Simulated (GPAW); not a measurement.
**Core-hole calculation of the Si K edge in SiS2 (I-42d)**

What does one-electron theory with a core hole give for the Si K edge of SiS2 (I-42d)?

Main program and level: GPAW 26.7.0; X-ray absorption from dipole matrix elements to empty bands, plane-wave PAW LDA.

**1. Starting point**

The structure is tetragonal, space group I-42d (No. 122). Conventional cell: a = 5.420 Å, b = 5.420 Å, c = 8.718 Å, α = 90.00°, β = 90.00°, γ = 90.00°. S has 2 Si at 2.13 Å nearest. Si has 4 S at 2.13 Å nearest. Farther neighbours and most contacts between anions are not listed.

**2. The field without a hole**

A plain self-consistent run shows whether there is a gap, which decides the set-up of the core-hole run.

scf.py

```python
import numpy as np
from ase import Atoms
from ase.parallel import parprint, paropen
from gpaw import GPAW, PW, FermiDirac, Mixer, MixerDif, setup_paths
from gpaw.test import gen
setup_paths.insert(0, '.')
gen('Si', name='nch1s', xcname='LDA', corehole=(1, 0, 0), write_xml=True)
from gpaw.mpi import world
world.barrier()

atoms = Atoms('S4Si2',
    cell=[[-2.71, 2.71, 4.359],
     [2.71, -2.71, 4.359],
     [2.71, 2.71, -4.359]],
    scaled_positions=[[0.1022, 0.625, 0.9772],
     [0.875, 0.8978, 0.5228],
     [0.6478, 0.125, 0.0228],
     [0.375, 0.3522, 0.4772],
     [0.75, 0.25, 0.5],
     [0, 0, 0]],
    pbc=True)
atoms.calc = calc = GPAW(legacy_gpaw=True, mode=PW(430, force_complex_dtype=True), xc='LDA', setups={4: 'nch1s'},
    kpts={'size': (5, 5, 5), 'gamma': True}, occupations=FermiDirac(0.05),
    charge=0, mixer=Mixer(0.1, 5, 50), maxiter=150,
    convergence={'density': 0.0001, 'eigenstates': 1e-6}, txt='scf.txt')
energy = atoms.get_potential_energy() + calc.get_reference_energy()
ef = calc.get_fermi_level()
out = dict(energy=energy, fermi=ef, forces=atoms.get_forces().tolist())
parprint(f'all-electron energy {energy:.4f} eV, Fermi level {ef:.4f} eV')
ev = np.array([[calc.get_eigenvalues(k, s) for k in range(len(calc.get_ibz_k_points()))] for s in range(calc.get_number_of_spins())])
out['homo'], out['lumo'], out['counts'] = ev[ev < ef].max(), ev[ev > ef].min(), sorted(set((ev < ef).sum((0, 2)).tolist()))
out['filled'] = (ev[:, 0] < ef).sum(1).tolist()
import json
with paropen('out.json', 'w') as f:
    json.dump(out, f)
```

Started as:

```console
> OMP_NUM_THREADS=1 mpirun -n 2 gpaw python scf.py
```

Numbers of over 12 decimals in the logs are rounded to 6 here.

The log of the run:

```text
Input parameters:
  convergence: {density: 0.0001,
                eigenstates: 1e-06}
  kpts: {gamma: True,
         size: (5, 5, 5)}
  maxiter: 150
  mixer: {backend: pulay,
          beta: 0.1,
          method: separate,
          nmaxold: 5,
          weight: 50}
  mode: {ecut: 430.0,
         force_complex_dtype: True,
         name: pw}
  occupations: {fixmagmom: False,
                name: fermi-dirac,
                width: 0.05}
  setups: {4: nch1s}

Initialize ...

[... PAW data sets ...]

Reference energy: -59015.762148  # eV

Spin-paired calculation

[... convergence settings ...]
Symmetries present (total): 4
  [... symmetry matrices ...]

125 k-points: 5 x 5 x 5 Monkhorst-Pack grid
21 k-points in the irreducible part of the Brillouin zone
       k-points in crystal coordinates                weights
   0:     0.00000000    0.00000000    0.00000000          1/125
   1:     0.20000000   -0.20000000    0.00000000          4/125
   2:     0.20000000   -0.20000000    0.20000000          4/125
   3:     0.20000000    0.00000000    0.00000000          8/125
   4:     0.20000000    0.20000000   -0.20000000          2/125
   5:     0.40000000   -0.40000000   -0.20000000          4/125
   6:     0.40000000   -0.40000000    0.00000000          4/125
   7:     0.40000000   -0.40000000    0.20000000          4/125
   8:     0.40000000   -0.40000000    0.40000000          4/125
   9:     0.40000000   -0.20000000   -0.20000000          8/125
          ...
  20:     0.40000000    0.40000000    0.40000000          8/125

Wave functions: Plane wave expansion
  Cutoff energy: 430.000 eV
  Number of coefficients (min, max): 2565, 2615
  Pulay-stress correction: 0.000000 eV/Ang^3 (de/decut=0.000000)
  Using FFTW library
  Wavefunction extrapolation:
    Improved wavefunction reuse through dual PAW basis

Occupation numbers: Fermi-Dirac:
  width: 0.0500  # eV

Eigensolver
   Davidson(niter=2)

Densities:
  Coarse grid: 28*28*28 grid
  Fine grid: 56*56*56 grid
  Total Charge: 0.000000

Density mixing:
  Method: separate
  Backend: pulay
  Linear mixing parameter: 0.1
  old densities: 5
  Width of damping distribution: 1.1
  Damping of long wavelength oscillations: 50

[... Hamiltonian set-up ...]
Number of atoms: 6
Number of atomic orbitals: 24
Number of bands in calculation: 24
Number of valence electrons: 32
Bands to converge: occupied

... initialized

Initializing position-dependent things.

Density initialized from atomic densities
Creating initial wave functions:
  24 bands from LCAO basis set

               S

        S
            Si

              S

          Si
                     S

Atomic positions and initial magnetic moments

Positions:
   0 S      4.065000    1.231424   -1.089750    ( 0.0000,  0.0000,  0.0000)
   1 S      1.478576    1.355000    5.448750    ( 0.0000,  0.0000,  0.0000)
   2 S     -1.355000    1.478576    3.269250    ( 0.0000,  0.0000,  0.0000)
   3 S      1.231424    1.355000    1.089750    ( 0.0000,  0.0000,  0.0000)
   4 Si     0.000000    2.710000    2.179500    ( 0.0000,  0.0000,  0.0000)
   5 Si     0.000000    0.000000    0.000000    ( 0.0000,  0.0000,  0.0000)

Unit cell:
           periodic     x           y           z      points  spacing
  1. axis:    yes   -2.710000    2.710000    4.359000    28     0.1644
  2. axis:    yes    2.710000   -2.710000    4.359000    28     0.1644
  3. axis:    yes    2.710000    2.710000   -4.359000    28     0.1369

  Lengths:   5.804230   5.804230   5.804230
  Angles:  124.333371 124.333371  82.645144

Effective grid spacing dv^(1/3) = 0.1800

iter:   1   -34.862948
iter:   2   -34.766266   -1.31  -0.95
iter:   3   -34.380406   -1.97  -1.01
iter:   4   -34.356972   -2.34  -1.30
iter:   5   -34.348951   -2.38  -1.57
iter:   6   -34.334506   -3.31  -1.98
iter:   7   -34.330348   -3.45  -2.20
iter:   8   -34.330419c  -4.48  -2.79
iter:   9   -34.330157c  -4.89  -2.83
iter:  10   -34.330128c  -5.95  -3.29
iter:  11   -34.330127c  -7.31c -3.98
iter:  12   -34.330127c  -7.65c -4.08c

Converged after 12 iterations.

Dipole moment: (0.048408, -0.048408, 0.000000) |e|*Ang

Energy contributions relative to reference atoms: (reference = -59015.762148)

Kinetic:        +39.009194
Potential:      -36.356028
External:        +0.000000
XC:             -37.043911
Entropy (-ST):   -0.000000
Local:           +0.060618
SIC:             +0.000000
--------------------------
Free energy:    -34.330127
Extrapolated:   -34.330127

Showing only first 2 kpts
 Kpt  Band  Eigenvalues  Occupancy
  0    14      2.71293    2.00000
  0    15      3.05021    2.00000
  0    16      5.95091    0.00000
  0    17      7.15826    0.00000

  1    14      2.60031    2.00000
  1    15      2.63878    2.00000
  1    16      6.43732    0.00000
  1    17      7.58704    0.00000

Fermi level: 4.25369

Gap: 2.851 eV
Transition (v -> c):
  (s=0, k=11, n=15, [0.40, -0.20, 0.20]) -> (s=0, k=0, n=16, [0.00, 0.00, 0.00])
Direct/indirect transitions are different
Direct gap: 2.901 eV
Transition at: (s=0, k=0, n=15, [0.00, 0.00, 0.00])

Forces in eV/Ang:
  0 S     0.00000    0.10315    0.00000
  1 S    -0.10315    0.00000   -0.00000
  2 S    -0.00000   -0.10315    0.00000
  3 S     0.10315   -0.00000   -0.00000
  4 Si    0.00000    0.00000    0.00000
  5 Si    0.00000    0.00000    0.00000
Scalar-relativistic atomic LDA calculation for Si (Silicon, Z=14)
Core hole in 1s state (1s occupation: 2.0)
450 radial gridpoints.
|------------------------------------------------|
|------------------------------------------------|
[... the atom generator's iteration count ...]

Energy contributions:
-------------------------
Kinetic:     +289.200818
XC:           -19.595459
Potential:   -558.407745
-------------------------
Total:       -288.802385

state      eigenvalue         ekin         rmax
-----------------------------------------------
1s^2.0 :   -65.348349    92.179850        0.073
2s^2.0 :    -5.098251    13.047377        0.456
2p^6.0 :    -3.513548    12.237934        0.387
3s^2.0 :    -0.399754     1.628943        1.773
3p^2.0 :    -0.152955     1.030438        2.146
-----------------------------------------------
(units: Bohr and Hartree)

Generating PAW setup
Kinetic energy of the core from tauc = 284.492433
Cutoffs:
rc(s)=2.000
rc(p)=2.000
rc(d)=2.000
rc(vbar)=1.800
rc(comp)=2.000
rc(nct)=2.000

Kinetic energy of the core states: 283.882055
Charge: 0.0
Core electrons: 10.0
Valence electrons: 4.0
Pseudo-core charge: 0.185992
Shape function alpha=2.500
Pseudo-electron charge 4.425116
state    eigenvalue         norm
--------------------------------
3s(2) :    -0.399754     1.114161
*s    :     0.600246
3p(2) :    -0.152955     1.005401
*p    :     0.847045
*d    :     0.000000
--------------------------------

Diagonalizing with gridspacing h=0.050

state   all-electron     PAW
-------------------------------
3s:      -0.399754    -0.399911
3p:      -0.152955    -0.153089
*d:                    0.032715
*f:                    0.069217
-------------------------------
all-electron energy -59050.0923 eV, Fermi level 4.2537 eV
```

The job ended after 13 s (2 MPI ranks of Arm Neoverse V2, shared host; peak memory 0.21 GiB; 27 s of CPU time).

The mesh shows a gap of 2.85 eV, so the hole is first treated in a charged cell, without the excited electron.

**3. Cell without a hole, the energy reference**

The photon energy needs a difference of total energies, so the cell and mesh of the coming hole run are first run without a hole.

This run holds the same structure in another cell (a 5.804 → 5.420 Å, b 5.804 → 5.420 Å, α 124.3 → 117.8°, β 124.3 → 62.2°, γ 82.6 → 90.0°).

Edit scf.py of step 2 so:

```diff
@@ -11,10 +11,10 @@
 atoms = Atoms('S4Si2',
-    cell=[[-2.71, 2.71, 4.359],
-     [2.71, -2.71, 4.359],
-     [2.71, 2.71, -4.359]],
-    scaled_positions=[[0.1022, 0.625, 0.9772],
-     [0.875, 0.8978, 0.5228],
-     [0.6478, 0.125, 0.0228],
-     [0.375, 0.3522, 0.4772],
-     [0.75, 0.25, 0.5],
+    cell=[[0, -5.42, 0],
+     [-5.42, 0, 0],
+     [2.71, -2.71, -4.359]],
+    scaled_positions=[[0.6478, 0.375, 0.25],
+     [0.375, 0.1022, 0.75],
+     [0.1022, 0.875, 0.25],
+     [0.875, 0.6478, 0.75],
+     [0.75, 0.75, 0.5],
      [0, 0, 0]],
@@ -22,3 +22,3 @@
 atoms.calc = calc = GPAW(legacy_gpaw=True, mode=PW(430, force_complex_dtype=True), xc='LDA', setups={4: 'nch1s'},
-    kpts={'size': (5, 5, 5), 'gamma': True}, occupations=FermiDirac(0.05),
+    kpts={'size': (4, 4, 4), 'gamma': True}, occupations=FermiDirac(0.02),
     charge=0, mixer=Mixer(0.1, 5, 50), maxiter=150,
```

The log of the run:

```text
Input parameters:
  convergence: {density: 0.0001,
                eigenstates: 1e-06}
  kpts: {gamma: True,
         size: (4, 4, 4)}
  maxiter: 150
  mixer: {backend: pulay,
          beta: 0.1,
          method: separate,
          nmaxold: 5,
          weight: 50}
  mode: {ecut: 430.0,
         force_complex_dtype: True,
         name: pw}
  occupations: {fixmagmom: False,
                name: fermi-dirac,
[...]
<dir> UserWarning: Initial realspace grid (27,27,28) inconsistent with symmetries.
  warnings.warn(
<dir> UserWarning: Using symmetrized grid: (28,28,28).

  warnings.warn('Using symmetrized grid: ({},{},{}).\n'.format(*N_c))
<dir> UserWarning: Initial realspace grid (27,27,28) inconsistent with symmetries.
  warnings.warn(
<dir> UserWarning: Using symmetrized grid: (28,28,28).

  warnings.warn('Using symmetrized grid: ({},{},{}).\n'.format(*N_c))
all-electron energy -59050.0919 eV, Fermi level 4.2309 eV
[key lines of the parts left out:]
Converged after 12 iterations.
Dipole moment: (0.048414, 0.048414, 0.000000) |e|*Ang
Free energy:    -34.329747
Fermi level: 4.23092
```

Elapsed: 9.5 s, on 2 MPI ranks; peak memory 0.2 GiB.

Reference energy: -59050.092 eV with the cores included.

[end of part 1 of 2]

[Banner, clock and machine lines of the logs are left out without a mark of their own.]

[Logs are printed without paths, hosts, clocks, repeated set-up lines and the standing remarks that a program may print on its own settings, such as how far it seeks lower states.]

[Hosts, paths, dates, database ids (printed as entryN), source tags and the programs' standing remarks are cut or masked in the printed files.]

[Lists of maxima count a maximum above −3 eV only where it reaches 4 % of the highest in the window and stands out from its surroundings by 2 % of it (1.5 % where it reaches 55 %); shoulders and weaker maxima are passed over, and of the rest the first, up to two pre-edge ones and the few strongest are named.]
